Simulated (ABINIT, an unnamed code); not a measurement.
Two runs on KRb2InF6 (Fm-3m).

```
K Rb In F
1.0
     0.00000    4.54552    4.54552
     4.54552    0.00000    4.54552
     4.54552    4.54552    0.00000
K Rb In F
1 2 1 6
Direct
  0.50000 0.50000 0.50000
  0.25000 0.25000 0.25000
  0.75000 0.75000 0.75000
  0.00000 0.00000 0.00000
  0.22800 0.22800 0.77200
  0.77200 0.77200 0.22800
  0.77200 0.22800 0.22800
  0.22800 0.77200 0.77200
  0.22800 0.77200 0.22800
  0.77200 0.22800 0.77200
```

The cell and positions come from the Crystallography Open Database and are kept as given unless a step says otherwise.

The first (ABINIT, G0W0 on LDA, norm-conserving files, 2×2×2 mesh, 202 bands, screening to 141.5 eV, Godby-Needs plasmon pole) moved the gap on the mesh from 5.27 eV to 8.93 eV.

What gap does the second give (unnamed code, G0W0 on LDA, PAW, 2×2×2 mesh, 198 bands, screening to 141.5 eV, contour deformation)?

8.78 eV, that is −0.15 eV from the first. The starting gaps already differ by −0.03 eV, and the corrections by −0.13 eV.

In the G0W0 run levels were corrected at 2 k points alone, so a gap called «on the mesh» is the least over those, and an edge elsewhere would be missed.

The 2×2×2 mesh is coarse for this cell (its supercell is 13 Å along the shortest edge). The RPA ε∞ on it, from the LDA start, is 2.09; such meshes misread the long-range screening, most where the gap is narrow.

Wall times in the study that this comes from, which may hold more runs than are used here (LDA, KRb2InF6, 10 atoms), on shared hosts:

| program | run | k-mesh | cutoff | bands | empty bands | screening cutoff | frequencies | hardware | wall time |
| --- | --- | --- | --- | --- | --- | --- | --- | --- | --- |
| unnamed code | G0W0 | 2×2×2 | 420 eV | – | 157 | 141.5 eV | contour deformation | 8 threads of Intel Xeon 6975P-C (Granite Rapids) | 4.7 s |

Each time is that of one step. Some steps read the files of earlier runs, which need not all be listed here.

[Paths, hosts, dates, memory and timing lines, banners, echoed tables and standing remarks are left out of the program output.]

[Logs are printed without paths, hosts, clocks, repeated set-up lines and the standing remarks that a program may print on its own settings, such as how far it seeks lower states.]

[Runs of the session that timed out or met a known fault of the program may be left out.]

[Hosts, paths, dates, database ids (printed as entryN), source tags and the programs' standing remarks are cut or masked in the printed files.]

[G0W0 gaps are taken among the corrected bands and points alone; a level outside them can change the order at an edge.]

[Where the unnamed code stands beside ABINIT at settings called matched, ABINIT's density can come from a denser mesh and the files from another edition; pairs whose starting gaps differed by over 0.03 eV were left out, so agreement reads better than it is.]
